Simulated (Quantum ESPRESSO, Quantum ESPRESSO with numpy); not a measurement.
## Zn2SeS: electron conductivity mass against V/V0, fitted and tested on a withheld row

System: Zn2SeS, 2 Zn, 1 Se and 1 S in the cell, space group R3m. Cell as run: a = 6.727, b = 6.727, c = 6.727 Å, angles 33.5, 33.5, 33.5°, 4 atoms. From the study “Zn2SeS: band edges against volume”.

Method: DFT PBEsol, scalar-relativistic, plane waves, GBRV ultrasoft pseudopotentials (Quantum ESPRESSO 7.5). Settings shared by all rows: cutoff 45 Ry, 6×6×6 k-mesh. A parabola through the 5 volumes nearest rest with the conduction minimum at Γ gives dE_g/dlnV = -3.70 eV at V/V0 = 1, and the pressures give a bulk modulus of 72 GPa there, so the gap moves by 51 meV/GPa. Semilocal functionals usually give gaps that are too small, and light masses that are too light along with them. Spin–orbit coupling is left out, which can shift and split bands of the heavier elements.

The table, with one value held back:

```
V/V0  electron conductivity mass (m_e)
0.88                             0.162
0.91                             0.153
0.94                                 ?
0.96                             0.140
0.98                             0.135
   1                             0.130
1.02                             0.126
1.04                             0.121
1.06                             0.116
```

Q: Fit the rows given and predict the electron conductivity mass at V/V0 = 0.94.

**Law.** The mass of a Γ valley follows the gap, which moves smoothly with u = ln(V/V0), so a parabola in u serves. In symbols, m* = c0 + c1 u + c2 u², with electron conductivity mass in m_e.

**Fit.** Least squares on 8 rows gives c0 = 0.13017, c1 = -0.24009 and c2 = 0.056131.

```
V/V0  computed     fit  computed − fit
0.88     0.162  0.1618          0.0002
0.91     0.153  0.1533         -0.0003
0.96     0.140  0.1401         -0.0001
0.98     0.135  0.1350          0.0000
   1     0.130  0.1302         -0.0002
1.02     0.126  0.1254          0.0006
1.04     0.121  0.1208          0.0002
1.06     0.116  0.1164         -0.0004
```

At V0 the mass is 0.13 mₑ and changes by -1.8 % for each per cent of volume.

**Prediction.** At V/V0 = 0.94 the law predicts 0.1452 m_e. The computed value is 0.145 m_e, within one unit of its last digit of the prediction. The row lies between fitted rows, so this is an interpolation. The miss is of the size of the rounding of the printed values.

Wall times in the study that this comes from, which may hold more runs than are used here (Quantum ESPRESSO's pw.x, PBEsol, Zn2SeS, 4 atoms, cutoff 45 Ry), all on 4 MPI ranks of Arm Neoverse V1, shared host:

| run | k-mesh | dense mesh | runs | wall time |
| --- | --- | --- | --- | --- |
| SCF | 6×6×6 | – | 2 | 38 to 59 s each |
| cell relaxation | 6×6×6 | – | 10 | 1.7 to 5.2 min each |
| states at fixed density | 12×12×12 | 12×12×12 | 9 | 2.7 to 2.9 min each |
| bands at fixed density | – | – | 18 | 50 s to 1.9 min each |

Each time is that of one step. Some steps read the files of earlier runs, which need not all be listed here.

[Launcher and loader lines and one remark on files are left out of these logs.]

[Logs are printed without paths, hosts, clocks, repeated set-up lines and the standing remarks that a program may print on its own settings, such as how far it seeks lower states.]

[Hosts, paths, dates, database ids (printed as entryN), source tags and the programs' standing remarks are cut or masked in the printed files.]
